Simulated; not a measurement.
## InRh (Pm-3m): vibrational entropy S against temperature, fitted and tested on a withheld row

System: InRh (Pm-3m), 1 In and 1 Rh in the cell. Cell as run: a = 3.189, b = 3.189, c = 3.189 Å, angles 90.0, 90.0, 90.0°, 2 atoms. From the study “InRh (Pm-3m): phonons and vibrational spectra”.

Method: DFT PBEsol, scalar-relativistic, plane waves, PAW; PAW set soft_1. Settings shared by all rows: cutoff 420 eV, 16×16×16 k-mesh, 4×4×4 q-mesh, Methfessel-Paxton occupations, smearing width 0.2 eV, PAW set soft 1. The program's warnings: eigensolver not converged. A phonon run warned that its eigensolver left some bands unconverged in a pass. These are harmonic frequencies at zero temperature: anharmonic shifts, linewidths and thermal expansion are left out.

Harmonic thermodynamic functions per atom, from the density of states. Interpolated from a 4×4×4 q mesh.

Results; the value marked ? is withheld:

```csv
temperature (K),vibrational entropy S (J/mol-atom/K)
0,0.00
50,3.73
100,13.15
200,27.60
300,37.13
400,44.09
500,?
600,54.05
700,57.86
800,61.17
900,64.10
1000,66.71
```

Q: Choose a law, fit it, and give the withheld vibrational entropy S (temperature = 500 K).

**Law.** At high temperature the harmonic entropy is S = 3R [ln(T/θ₀) + 1] + b/T², with kθ₀ the geometric mean of ħω, so S − 3R ln T is a straight line in 1/T² (3R = 24.943 J/(mol K), T in K). Only rows from 300 K up are used. In symbols, S − 3R ln T = c0 + c1 (10⁴/T²), with vibrational entropy S in J/mol-atom/K.

**Fit.** Least squares on 7 rows: the means are 0.0371096 for 10⁴/T² and -105.47 for S − 3R ln T; the sums about the means are Sxx = 0.00829651 and Sxy = 0.0368192. So c1 = Sxy/Sxx = 4.4379 and c0 = -105.47 − c1 × 0.0371096 = -105.635.

```csv
temperature (K),10⁴/T²,S − 3R ln T,computed,fit,computed − fit
300,0.11111,-105.1417,37.13,37.130,0.000
400,0.0625,-105.3575,44.09,44.090,0.000
600,0.027778,-105.5112,54.05,54.049,0.001
700,0.020408,-105.5462,57.86,57.862,-0.002
800,0.015625,-105.5669,61.17,61.171,-0.001
900,0.012346,-105.5749,64.10,64.095,0.005
1000,0.01,-105.5929,66.71,66.712,-0.002
```

The intercept is 3R (1 − ln θ₀), so θ₀ = exp(1 − c0/3R) = 188 K, or 130 cm⁻¹.

**Prediction.** At temperature = 500 K, 10⁴/T² = 0.04, the fit gives S − 3R ln T = -105.4575, so the law predicts 49.556 J/mol-atom/K. The computed value is 49.56 J/mol-atom/K, within one unit of its last digit of the prediction. The row lies between fitted rows, so this is an interpolation.

The run (DFPT phonons, PBEsol, InRh, 2 atoms, k-mesh 16×16×16, cutoff 420 eV, q-mesh 4×4×4) took 9.7 min on 4 threads of Arm Neoverse V1, shared host.

[Logs are printed without paths, hosts, clocks, repeated set-up lines and the standing remarks that a program may print on its own settings, such as how far it seeks lower states.]

[Hosts, paths, dates, database ids (printed as entryN), source tags and the programs' standing remarks are cut or masked in the printed files.]
